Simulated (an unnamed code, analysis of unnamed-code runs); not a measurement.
**MgH2 (P4_2/mnm):V_H, energy along the line between two charge states (+1/0)**

Aim: the energy curves of two charge states of V_H in MgH2 (P4_2/mnm) along the line between their structures, and what follows for transitions and capture. Model: a cell of 96 host atoms with 1 H taken out, both states relaxed beforehand.

Method: plane-wave PAW DFT, PBEsol; two charge states of a defect supercell on the line between their minima, with what follows for optical transitions and capture, in the unnamed code.

**1. Starting point**

The cell holds 95 atoms: 32 Mg and 63 H. Cell: a = 10.787 Å, b = 10.787 Å, c = 12.663 Å, α = 54.1°, β = 54.1°, γ = 71.9°. It derives from MgH2 (space group P4_2/mnm). Nearest the centre at fractional (0.473, 0.277, 0.625): Mg60 at 1.91 Å, Mg16 at 1.96 Å, Mg86 at 1.96 Å, H23 at 2.44 Å, H64 at 2.72 Å, H65 at 2.72 Å, H68 at 2.73 Å, H57 at 2.73 Å.

Known beforehand: the electronic dielectric constant, (4.16, 4.16, 4.21), and the static one, (11.89, 11.89, 8.50), from a response run on this crystal (DFPT, PBEsol) at that run's own cell.

The cell's shortest repeat is 10.8 Å.

Found beforehand by place-levels on the two relaxed states: the level (+1/0) lies 2.40 eV above the valence top of a gap of 3.47 eV (PBEsol).

**2. Charge 0 at its own minimum**

This point is the zero of the line: the relaxed structure of the state that holds the electron.

Input file cc1.q0_M1.l0/input.yaml:

```yaml
crystal:
  lattice:
    - [0.0, 8.95437031, 6.0154814]
    - [8.95437031, 0.0, 6.0154814]
    - [8.95437031, 8.95437031, 0.0]
  atoms:
    - { symbol: Mg, position: [0.12521082234, 0.12433007697, 0.12542029906] }
    - { symbol: Mg, position: [0.37614666747, 0.37391346161, 0.37565908096] }
[... 11 atom lines left out ...]
    - { symbol: Mg, position: [0.37616477987, 0.37391089635, 0.87385932567] }
[... 1 atom line left out ...]
    - { symbol: Mg, position: [0.24902304459, 0.24822358829, 0.7511789929] }
[... 1 atom line left out ...]
    - { symbol: H, position: [0.25177182636, 0.24712685759, 0.59828802635] }
    - { symbol: H, position: [0.22197180462, 0.02627482896, 0.87576459842] }
[... 1 atom line left out ...]
    - { symbol: H, position: [0.25174504072, 0.24718854021, 0.90239211716] }
    - { symbol: H, position: [0.02723373237, 0.22224468258, 0.87507760712] }
    - { symbol: H, position: [0.28008290246, 0.47004720773, 0.62471423052] }
[... 6 atom lines left out ...]
    - { symbol: H, position: [0.22379902431, 0.52634144935, 0.3758919009] }
[... 4 atom lines left out ...]
    - { symbol: H, position: [0.27749346163, 0.97206804826, 0.12535410499] }
    - { symbol: Mg, position: [0.12535308725, 0.6247460593, 0.62471305877] }
    - { symbol: Mg, position: [0.37470439348, 0.87541932761, 0.87473161756] }
[... 4 atom lines left out ...]
    - { symbol: H, position: [0.22378220971, 0.52632084168, 0.87370393599] }
[... 4 atom lines left out ...]
    - { symbol: H, position: [0.27748959634, 0.97202802785, 0.62453708243] }
[... 1 atom line left out ...]
    - { symbol: Mg, position: [0.87474467495, 0.37537903238, 0.37478248318] }
    - { symbol: Mg, position: [0.50017782396, -0.00017292201, -1.051682e-05] }
    - { symbol: Mg, position: [0.75025657679, 0.24993999703, 0.24950586294] }
[... 5 atom lines left out ...]
    - { symbol: H, position: [0.74820703495, 0.25147251382, 0.40222797592] }
    - { symbol: H, position: [0.52790572904, 0.22213929247, 0.37362303955] }
    - { symbol: H, position: [0.778058135, 0.4726217892, 0.12388410701] }
    - { symbol: Mg, position: [0.6236660932, 0.12644727538, 0.62472509468] }
[... 1 atom line left out ...]
    - { symbol: Mg, position: [0.50018117378, -0.00022851074, 0.49960601605] }
    - { symbol: Mg, position: [0.75029596158, 0.24993013896, 0.74990596442] }
    - { symbol: H, position: [0.4988235414, 0.00179270647, 0.84721048134] }
    - { symbol: H, position: [0.74832703016, 0.2512804064, 0.59773239444] }
    - { symbol: H, position: [0.72299151989, 0.02710619239, 0.874153976] }
[... 1 atom line left out ...]
    - { symbol: H, position: [0.49868772103, 0.00189505365, 0.65176469937] }
[... 1 atom line left out ...]
    - { symbol: H, position: [0.52795068062, 0.2221789355, 0.87578501751] }
    - { symbol: H, position: [0.77806094255, 0.47261630545, 0.62486419493] }
[... 4 atom lines left out ...]
    - { symbol: H, position: [0.50303413349, 0.49819079295, 0.34710571233] }
[... 1 atom line left out ...]
    - { symbol: H, position: [0.72383781501, 0.52810044448, 0.37388112885] }
[... 3 atom lines left out ...]
    - { symbol: H, position: [0.52783834748, 0.72280927787, 0.3743643188] }
[... 3 atom lines left out ...]
    - { symbol: Mg, position: [0.50190967259, 0.50099832191, 0.49834047058] }
[... 5 atom lines left out ...]
    - { symbol: H, position: [0.50291570552, 0.49831932008, 0.65124710115] }
[... 2 atom lines left out ...]
    - { symbol: H, position: [0.77634979517, 0.97376343589, 0.62466517726] }
  host:
    repeats: [2, 2, 2]
    atoms:
      - { symbol: Mg, position: [0.25, 0.25, 0.25] }
      - { symbol: Mg, position: [0.75, 0.75, 0.75] }
      # ... 10 more atoms of the perfect host
basis:
  ecutwfc: 420
  xc_grid: 2
hamiltonian:
  xc: pbesol
kpoints:
  mp_grid: { grid: [1, 1, 1] }
magnetization:
  spin_polarized: true
  initial_magnetization: 1
  spin_locking: { lock_magnetization: hard }
scf:
  occupations: { method: fermi_dirac, width: 0.01 }
  max_iter: 80
output:
  forces: true
  charged_corrections:
    epsilon: [4.16, 4.16, 4.21]
    static_epsilon: [11.89, 11.89, 8.5]
    defect_position: [0.472772, 0.277228, 0.625]
  eigenvalues: true
checkpoint:
  read: "../q0_M1.relax_smeared.run"
  write: "../cc1.q0_M1.l0.run"
  compress: false
  write_wavefunctions: false
  write_every: 100000
```

The run is started by

```console
$ dft run input.yaml --threads 4 --pin off --max-ram 7536MiB --backend cpu --events-out ev --progress --plain --runs-dir out
```

Numbers of over 12 decimals in the logs are rounded to 6 here.

The program printed:

```text
[... repeated set-up lines and file paths are left out, and long positions are rounded to six places ...]
Engine: dft, x86_64-unknown-linux-gnu
Pseudopotentials: kind: paw
Pseudopotential: Mg, paw, valence charge 10, recommended cutoff 420 eV (normal), Mg.paw
Pseudopotential: H, paw, valence charge 1, recommended cutoff 420 eV (normal), H.paw
Functional definition: PBEsol
  exchange = pbesol_x
  correlation = pbesol_c
Crystal: 95 atoms, lattice volume = 964.652 Å³
Basis set: ecut = 420 eV, 18765 PW (Γ), exchange–correlation on 150×150×180 points (8 copies of the dense FFT grid, shifted against one another)
Bands: 287, of which v1, the nominal top of the filled ones, is band 192 counted from 1 (191 counted from 0)
Symmetry: 1 space group operations
Space group: P1 (ITA 1), of the structure as read, at distance tolerance 9.9e-5 Å
Magnetic group: BNS 1.1 (UNI 1), of the structure as read, at distance tolerance 9.9e-5 Å
k-points: 1
Non-local potential: Mg, projectors of the file, l = 0: 3, l = 1: 2, l = 2: 1
Non-local potential: H, projectors of the file, l = 0: 2, l = 1: 1
PAW form: soft (Blöchl's): semilocal exchange-correlation on the pseudo side does not see the compensation charge
PAW frozen core: Mg, regenerated for the run's functional, and the local potential with it (the file was generated under x = pbe(κ = 0.804, μ = 0.219515), c = pbe(β = 0.066725))
PAW one-centre angular grid: Mg, 110 points (default); XC on 64 Gauss nodes
PAW one-centre angular grid: H, 110 points (default); XC on 64 Gauss nodes
Initial density: read from a saved state, or passed on in memory by an earlier SCF of this step, an earlier step, the calling program or the single point that the run made first
Starting moments: Σ|m| = 1 μB on 95 of 95 sites; this step starts from the density that it was given
Initial wavefunctions: those read from a saved state, or passed on in memory by an earlier step or the calling program
Functional: x = pbesol(κ = 0.804, μ = 0.123457), c = pbesol(β = 0.046)
SCF iter   1: F=—  HF=-62187.735173 eV  |F-HF|=—  |Δ(HF+E_count)|=         —  Δρ=3.86e-7 (↑3.86e-7 ↓3.59e-7)  dr2=5.38e-9  dr2_m=3.35e-11  M=1.000 μB ∫|m|=1.055 μB  β_m=0.30  ethr=4.45e-12  ⟨swp⟩=5.0  Hψ=1358  notcnv=0
preconditioner: auto → Resta (q_TF=auto, 2.339 Å⁻¹)  ε∞=2.9  [insulator: Δε(μ)=1.504 eV  Ē_g=9.855 eV  σ=0.010 eV  W_gap=1.00  n_scr=200 (ndim 8)  ℏωp=13.5 eV  f_vac=0.000  D(μ)=0.00/eV (n_scr^D=0)  ε∞_Penn≈2.9]
spin=Collinear: Resta preconditioning applied to the charge; magnetization (m = ρ↑ − ρ↓) channel mixes plain (no charge-response kernel on spin).
SCF iter   2: F=-62187.735173 eV  HF=-62187.735173 eV  |F-HF|=1.62e-9  |Δ(HF+E_count)|=   1.27e-9  Δρ=2.90e-7 (↑2.90e-7 ↓2.72e-7)  dr2=3.16e-9  dr2_m=1.86e-11  M=1.000 μB ∫|m|=1.055 μB  ethr=1.40e-12  ⟨swp⟩=2.0  Hψ=949  notcnv=0
SCF 1 converged in 2 iterations: F = -62187.735173 eV  dr2 = 3.16e-9
  greatest PAW one-centre occupation: 1.000 electrons in one spin orbital (limit 2), on the Mg atom at site 85 (counted from 0), in its partial waves of l = 0
SCF converged after 2 iterations
Magnetization: 1.0000 μB (192.0000 up, 191.0000 down)
Absolute magnetization: 1.0542 μB (∫|ρ↑−ρ↓|, with the PAW one-centre terms)
Spin contamination: 0.0022 ħ² per cell (⟨S²⟩ above its minimum at these occupations)
Per-site moments (μB) at R_I (Å): [(0.000909795, 0.795417), (0.000356055, 0.792847), (0.000105932, 0.796037), [... 92 left out ...]
Free energy (F): -62187.735173 eV
Harris-Foulkes:  -62187.735173 eV  (|F-HF|=1.62e-9)
Internal energy: -62187.735173 eV  (E = F + TS)
E sigma→0 (E₀):  -62187.735173 eV
Fermi energy:    4.677479 (↑ 4.889157, ↓ 3.553491) eV
--- Per-component energies (eV) ---
  E_band       = -11937.309197
  E_kinetic    = 3295.644821
  E_local      = -54982.498764  (includes V_loc(G=0)·N_el)
  E_nonlocal   = 3153.659962
  E_hartree    = 19703.738790
  E_xc         = -1485.417273
  E_vxc        = -1930.584225  (∫ρ·V_xc dr)
  E_paw        = -9021.909089  (= ΣΔE_a)
  E_vpaw       = -880.927654  (= ΣTr[D̂ρ^β])
  E_aug_tail   = -0.080993  (compensation charges beyond the density's cutoff)
  E_ewald      = -22852.756221
  E_core_change = 1.883593  (= ΣΔE_core)
  E_smearing   = -0.000000  (= −TS)
  E_closure    = -0.000000  (closes the sum)
  Σ components = -62187.735173   (vs F -62187.735173, Δ=0.00e0)
--- Forces (eV/Å), atoms counted from 1 ---
  atom   1  Mg    -0.00022589     0.00054065     0.00033211
  atom   2  Mg    -0.00016133     0.00017767     0.00012912
  [... 13 atoms left out ...]
  atom  16  Mg     0.00003082    -0.00025288     0.00025651
  [... 4 atoms left out ...]
  atom  21  H     -0.00038511     0.00053775     0.00014553
  [... 1 atom left out ...]
  atom  23  H      0.00048515    -0.00089869    -0.00018204
  [... 33 atoms left out ...]
  atom  57  H      0.00021991     0.00026013    -0.00049014
  [... 2 atoms left out ...]
  atom  60  Mg    -0.00085577     0.00092826     0.00027199
  [... 3 atoms left out ...]
  atom  64  H      0.00044922    -0.00036111     0.00015733
  atom  65  H      0.00054214    -0.00037980    -0.00018503
  [... 2 atoms left out ...]
  atom  68  H      0.00016283     0.00001413     0.00006308
  [... 17 atoms left out ...]
  atom  86  Mg     0.00005072    -0.00087834    -0.00009546
  [... 5 atoms left out ...]
  atom  92  H     -0.00045277     0.00023268     0.00016816
  [... 3 atoms left out ...]
  max |Σ_I F_I| component: 1.39e-5 eV/Å
--- Band table (eV) ---
  k-point 0 ↑: bands = ["-71.3841", "-71.3408", "-71.3398", "-71.2862", [... 279 left out ...] "12.5398", "12.7966", "13.0314", "13.0561"]
  k-point 0 ↓: bands = ["-71.3655", "-71.3226", "-71.3216", "-71.2830", [... 279 left out ...] "12.6731", "12.8419", "13.0531", "13.0805"]
```

The job ended after 3.7 s (4 threads of Intel Xeon 6975P-C (Granite Rapids), shared host; peak memory 1.8 GiB).

**3. Points between and beyond the minima**

The two minima differ in many coordinates; the straight line between them reduces these to one, along which both energy curves can be drawn. Points beyond both ends test how harmonic the wells are.

Structures on the straight line R(λ) = R₀ + λ (R₁ − R₀), with the centre of mass held: λ = 0 is the minimum of charge 0, λ = 1 that of charge +1. Each run starts from a saved state.

One of them, charge +1, at λ = -1:

cc1.qp1.lm1/input.yaml differs from cc1.q0_M1.l0/input.yaml in the positions (at λ = -1) and in:

```yaml
total_charge: 1
output:
  forces: true
  charged_corrections:
    epsilon: [4.16, 4.16, 4.21]
    static_epsilon: [11.89, 11.89, 8.5]
    defect_position: [0.472772, 0.277228, 0.625]
checkpoint:
  read: "../qp1.relax_smeared.run"
  write: "../cc1.qp1.lm1.run"
  compress: false
  write_wavefunctions: false
  write_every: 100000
```

Left out against it: magnetization.

The program printed:

```text
[...]
Warning: checkpoint.read: the run can stay near the saved state's solution: 95 site(s) moved relative to the saved geometry (max |Δs| = 6.003e-2 fractional); [...]
[...]
Crystal: 95 atoms, lattice volume = 964.652 Å³
Basis set: ecut = 420 eV, 18765 PW (Γ), exchange–correlation on 150×150×180 points (8 copies of the dense FFT grid, shifted against one another)
[...]
E_corr1          = +0.503896  (monopole, q²α_M/2ε̄L, of the cell on which ε is isotropic)
  F Makov-Payne    = n/a  (the rows are of the electrons' constant alone; dft place-levels tells what screens the charge)
  no potential alignment in this run, which stands beside a crystal: run the host's input off dft write-host-input, and read the two finished runs by dft place-levels (neither reads a slab, a wire or a sheet, whose cell leaves a vacuum)
--- Band table (eV) ---
[...]
[key lines of the parts left out:]
SCF converged after 8 iterations
Free energy (F): -62189.480277 eV
Fermi energy:    2.306719 eV
```

Wall time 4 s (4 threads); peak memory 1.3 GiB.

One of them, charge 0, moment 1, at λ = -1:

The input cc1.q0_M1.lm1/input.yaml has the atoms of cc1.qp1.lm1/input.yaml; these sections differ:

```yaml
magnetization:
  spin_polarized: true
  initial_magnetization: 1
  spin_locking: { lock_magnetization: hard }
checkpoint:
  read: "../q0_M1.relax_smeared.run"
  write: "../cc1.q0_M1.lm1.run"
  compress: false
  write_wavefunctions: false
  write_every: 100000
```

Left out against it: total_charge.

The program printed:

```text
[...]
Crystal: 95 atoms, lattice volume = 964.652 Å³
Basis set: ecut = 420 eV, 18765 PW (Γ), exchange–correlation on 150×150×180 points (8 copies of the dense FFT grid, shifted against one another)
Bands: 287, of which v1, the nominal top of the filled ones, is band 192 counted from 1 (191 counted from 0)
Symmetry: 1 space group operations
[...]
[... 3 atoms left out ...]
  atom  64  H      0.05244668    -0.30243774     0.31751859
  [... 11 atoms left out ...]
  atom  76  H      0.18690104     0.42142657    -0.25358873
  [... 9 atoms left out ...]
  atom  86  Mg     0.77647903    -0.77660045     1.45516033
  [... 5 atoms left out ...]
  atom  92  H     -0.42141726    -0.18584231    -0.25400758
  [... 3 atoms left out ...]
  max |Σ_I F_I| component: 8.41e-7 eV/Å
--- Band table (eV) ---
[...]
[key lines of the parts left out:]
SCF converged after 8 iterations
Magnetization: 1.0000 μB (192.0000 up, 191.0000 down)
Free energy (F): -62186.843349 eV
Fermi energy:    3.292230 (↑ 4.174901, ↓ 2.889021) eV
```

The job ended after 10 s (4 threads; peak memory 2 GiB).

Energies over each state's lowest point (eV):

```csv
λ,Q (amu½ Å),charge +1,"charge 0, moment 1"
-1,-2.561,2.8261,0.8918
-0.5,-1.281,1.5890,0.2036
0,0.000,0.7041,0.0000
0.25,0.640,0.3950,0.0439
0.5,1.281,0.1752,0.1674
0.75,1.921,0.0439,0.3584
1,2.561,0.0000,0.6039
1.5,3.842,0.1722,1.1650 *
2,5.123,0.6940,1.7068 *
```

A star marks a point that may lie on another electronic state: levels at the Fermi energy are partly filled, the spin density has changed much against the state's minimum, or the energy drops under the curve of the other points.

The 18 points took 2 min together, 4.3 s each at the median.

On a common scale the upper curve is charge +1 with an electron at the conduction bottom, so its minimum is set 1.08 eV (gap less level) over that of charge 0.

**4. The curves put together**

Each curve is fitted by a parabola E = ½ Ω² Q² through its own minimum; ħΩ is the phonon energy of the one effective mode and S = relaxation energy / ħΩ its Huang–Rhys factor.

Starred points are left out of the fits.

ΔQ = 2.561 amu½ Å, ΔR = 0.677 Å, so the mode's mass is 14.3 amu. Point groups read at 0.1 Å tolerance: mm2 (lower state), mm2 (upper state).

```csv
state,ħΩ (meV),relaxation energy (eV),S,largest miss of the parabola (meV)
charge +1,30.0,0.704,23.48,11.7
"charge 0, moment 1",30.6,0.604,19.76,158.7
```

The fit is rough: for the lower state it misses by up to 159 meV, the two points next to the minimum give ħΩ = 32 meV, and relaxation energy and ΔQ alone give 28 meV.

Move from the lower to the upper state's minimum by atom:

```csv
atom,x (Å),y (Å),z (Å),size
Mg60,-0.208,0.209,0.000,0.295
Mg86,0.158,-0.157,0.144,0.265
Mg16,0.155,-0.157,-0.145,0.264
H95,-0.113,0.115,-0.001,0.161
H82,0.047,-0.050,0.134,0.151
H22,0.048,-0.049,-0.133,0.150
H68,0.070,-0.044,0.064,0.105
H65,0.045,-0.070,-0.063,0.104
H64,0.044,-0.068,0.062,0.102
H57,0.067,-0.043,-0.063,0.102
Mg87,-0.058,0.058,-0.020,0.084
Mg15,-0.057,0.057,0.020,0.083
```

**5. Vertical changes of charge, corrected**

In an optical transition the ions can't follow, so only the electrons screen the change of charge; place-levels corrects the end points with that in mind.

Input file cc1.vertical.yaml:

```yaml
host:
  run: host.point.run
  levels_from: { run: edges.point.run }
states: [qp1.point.run, q0_M1.point.run]
geometry_from:
  qp1.point.run: qp1.relax_smeared.run
  q0_M1.point.run: q0_M1.relax_smeared.run
  host.point.run: host.relax.run
  cc1.qp1.l1.run: qp1.relax_smeared.run
  cc1.q0_M1.l0.run: q0_M1.relax_smeared.run
chemical_potentials:
  H:
    energy: -15.609288
    dataset: "<sha256 of the dataset>"
epsilon: [4.16, 4.16, 4.21]
static_epsilon: [11.89, 11.89, 8.5]
vertical:
  - { from: cc1.qp1.l1.run, to: cc1.q0_M1.l1.run, alignment: { sites: { defect_position: [0.472772, 0.277228, 0.625] } } }
  - { from: cc1.q0_M1.l0.run, to: cc1.qp1.l0.run, alignment: { sites: { defect_position: [0.472772, 0.277228, 0.625] } } }
```

The run is started by

```console
$ dft place-levels cc1.vertical.yaml -- --threads 4 --pin off --max-ram 7536MiB
```

The program printed:

```text
[...]
(+1/0) 2.398 eV above the valence edge, 1.076 eV under the conduction edge
formation energy of charge +1: -1.041 eV with the Fermi level at the valence edge
formation energy of charge 0: +1.357 eV with the Fermi level at the valence edge
vertical +1 to 0: -0.196 eV against the conduction edge, +3.278 eV against the valence edge
  from vertical[0].from (cc1.qp1.l1.run) to vertical[0].to (cc1.q0_M1.l1.run): correction +0.105 eV (with +0.000 eV of the moments' energy among images, +0.005 omitted), at epsilon [4.16, 4.16, 4.21], the first's at [11.89, 11.89, 8.5]; [...]
  one-particle level at charge +1: +2.839 eV over the valence edge, correction -0.349 eV
  of that level: its mesh has one k-point along a cell vector, or a list of points, so that it can be tenths of an eV off: output.eigenstates.nscf_kmesh removes part of the error, and two divisions an axis in kpoints.mp_grid remove most of it
  one-particle level at charge 0: +3.855 eV over the valence edge, correction +0.560 eV
[...]
charge 0: +0.000 eV for its dipole among its images, +0.000 omitted
  of states[0] (qp1.point.run): how wide its charge is, is not read beside other atoms or cores, and a band state would take no correction. [...]
  of states[1] (q0_M1.point.run): its only k-point is the zone centre, where a defect's energies can be off by tenths of an eV or more: see "From the zone centre to a mesh" in the quickstart; stability_check_not_made
  of vertical[0].from (cc1.qp1.l1.run): its only k-point is the zone centre, where a defect's energies can be off by tenths of an eV or more: see "From the zone centre to a mesh" in the quickstart; [...]
  of vertical[0].to (cc1.q0_M1.l1.run): its only k-point is the zone centre, where a defect's energies can be off by tenths of an eV or more: see "From the zone centre to a mesh" in the quickstart
  of vertical[1].from (cc1.q0_M1.l0.run): its only k-point is the zone centre, where a defect's energies can be off by tenths of an eV or more: see "From the zone centre to a mesh" in the quickstart; stability_check_not_made
  of vertical[1].to (cc1.qp1.l0.run): its only k-point is the zone centre, where a defect's energies can be off by tenths of an eV or more: see "From the zone centre to a mesh" in the quickstart; [...]
```

It took 0.26 s on 4 threads.

Vertical changes of charge, corrected (eV). The first two columns give the cost with the electron taken from or given to that edge; the vertical level is the first column, with its sign turned where an electron leaves. One-particle levels count from the valence top, with their correction in brackets; a star marks one that the program finds not clear of the host's bands.

```csv
charges,"cost, electron at the valence top","cost, electron at the conduction bottom",correction,"one-particle level, first charge",second charge
+1 to 0,3.28,-0.20,0.11,2.84 (-0.35),3.85 (+0.56) *
0 to +1,-1.41,2.06,0.45,2.15 (+0.01),0.85 (-0.92)
```

[end of part 1 of 2]

[Logs are printed without paths, hosts, clocks, repeated set-up lines and the standing remarks that a program may print on its own settings, such as how far it seeks lower states.]

[Hosts, paths, dates, database ids (printed as entryN), source tags and the programs' standing remarks are cut or masked in the printed files.]

[For some hosts the program warned that the k-mesh of the response run may be too coarse for force constants and the static dielectric constant; such warnings are not shown here.]
